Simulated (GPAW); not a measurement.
Consider CaGeO3 (Pm-3m).

```xyz
5
Lattice="3.7832 0.0000 0.0000 0.0000 3.7832 0.0000 0.0000 0.0000 3.7832" Properties=species:S:1:pos:R:3 pbc="T T T"
Ge    1.8916    1.8916    1.8916
Ca    0.0000    0.0000    0.0000
O     0.0000    1.8916    1.8916
O     1.8916    0.0000    1.8916
O     1.8916    1.8916    0.0000
```

Absorber: atom 1, with 6 O at 1.89 Å (octahedral, site symmetry m-3m). Method: GPAW, LDA, excited-electron core hole (neutral cell), 10-atom cell with 5.3 Å between holes, 7×7×7 k points, dipole transitions, Gaussian full width 1.96 eV up to 4 eV, rising linearly to 3.5 eV at 25 eV.

Question: Predict the near-edge structure at the Ge K edge.

Main maxima up to 28 eV above the zero (height): 6.0 eV (3.53), 16.2 eV (0.70) and 22.0 eV (0.72). A K edge sees empty p states on the absorber. 

The Ge K spectrum (energy from the lowest empty level; intensity scaled to a mean of 1 over the first 20 eV):

```tsv
E (eV)	intensity
-2.0	0.00
-1.4	0.01
-0.8	0.03
-0.2	0.08
0.4	0.19
1.0	0.39
1.6	0.63
2.2	0.79
2.8	0.79
3.4	0.78
4.0	1.09
4.6	1.87
5.2	2.88
5.8	3.49
6.4	3.37
7.0	2.73
7.6	1.99
8.2	1.46
8.8	1.19
9.4	1.07
10.0	0.93
10.6	0.73
11.2	0.51
11.8	0.34
12.4	0.23
13.0	0.19
13.6	0.22
14.2	0.32
14.8	0.46
15.4	0.60
16.0	0.69
16.6	0.69
17.2	0.61
17.8	0.51
18.4	0.43
19.0	0.40
19.6	0.43
20.2	0.51
20.8	0.61
21.4	0.69
22.0	0.72
22.6	0.69
23.2	0.61
23.8	0.52
24.4	0.45
25.0	0.42
25.6	0.40
26.2	0.40
26.8	0.38
27.4	0.36
28.0	0.32
28.6	0.28
29.2	0.25
```

The script folds with a Gaussian, whereas the core hole's own line is a Lorentzian, so the onset is too steep and the first peak too high. The unit cell's mesh shows no gap over 0.35 eV. That is right for a metallic compound; for a small-gap or correlated insulator it would be the fault of the functional or of the assumed magnetic order, and the hole would be screened too well. The holes are only 5.3 Å apart, so the shape is probably not converged with cell size; no larger cell was run here. The structure is a computed Materials Project entry and may be a hypothetical form.

Run times and hardware (GPAW, LDA, CaGeO3, k-mesh 7×7×7, cutoff 500 eV), all on 4 MPI ranks of Intel Xeon Platinum 8488C (Sapphire Rapids), shared host:

| run | atoms | spectrum's k-mesh | empty bands | core hole | wall time |
| --- | --- | --- | --- | --- | --- |
| SCF | 5 | – | – | – | 5.8 s |
| core-level spectrum | 10 | 7×7×7 | 68 | XCH | 28 s |

[Banner, clock and machine lines of the logs are left out without a mark of their own.]

[Logs are printed without paths, hosts, clocks, repeated set-up lines and the standing remarks that a program may print on its own settings, such as how far it seeks lower states.]

[Hosts, paths, dates, database ids (printed as entryN), source tags and the programs' standing remarks are cut or masked in the printed files.]

[Lists of maxima count a maximum above −3 eV only where it reaches 4 % of the highest in the window and stands out from its surroundings by 2 % of it (1.5 % where it reaches 55 %); shoulders and weaker maxima are passed over, and of the rest the first, up to two pre-edge ones and the few strongest are named.]
